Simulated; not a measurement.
Rows from a G0W0 calculation on WS2 (layers cut from the bulk crystal) (G0W0 on PBE, plane waves, PAW; PAW set soft_1; 9×9×1 mesh, 135 empty bands, screening to 38 eV, PAW set soft_1 files), in eV. Spin-orbit coupling is left out.

```csv
row,k,band,start,Σx,Σc at the solution,Vxc
A,"(0.333, 0.333, 0.000)",c2,-2.391,-12.130,-3.891,-17.005
B,"(0.333, 0.333, 0.000)",c1,-3.765,-15.839,-3.050,-19.909
C,"(0.333, 0.333, 0.000)",v1,-5.685,-18.819,0.837,-18.149
D,"(0.333, 0.333, 0.000)",v2,-8.116,-19.864,3.095,-16.644
```

**Question.** Work out each quasiparticle level and how far it moved.

The quasiparticle equation reads E = start + Σx + Σc(E) − Vxc.

```csv
row,E (eV),shift (eV)
A,-1.409,+0.983
B,-2.745,+1.020
C,-5.518,+0.167
D,-8.241,−0.125
```

The gap over the computed points goes from 1.92 eV to 2.77 eV.

Limits: not at the basis limit; coarse mesh for a sheet; no spin-orbit coupling.

Run time: 20 s on 1 × NVIDIA H100 80GB HBM3 (shared by up to 6 runs) with 2 threads of AMD EPYC 7R13 (Zen 3), shared host (G0W0, PBE, WS2, 3 atoms, k-mesh 9×9×1, cutoff 420 eV, 135 empty bands, screening cutoff 38 eV, contour deformation).

[Paths, hosts, dates, memory and timing lines, banners, echoed tables and standing remarks are left out of the program output.]

[Logs are printed without paths, hosts, clocks, repeated set-up lines and the standing remarks that a program may print on its own settings, such as how far it seeks lower states.]

[Runs of the session that timed out or met a known fault of the program may be left out.]

[Cells called generated may have been cut or substituted from an entry of the Crystallography Open Database or the Materials Project.]

[Hosts, paths, dates, database ids (printed as entryN), source tags and the programs' standing remarks are cut or masked in the printed files.]
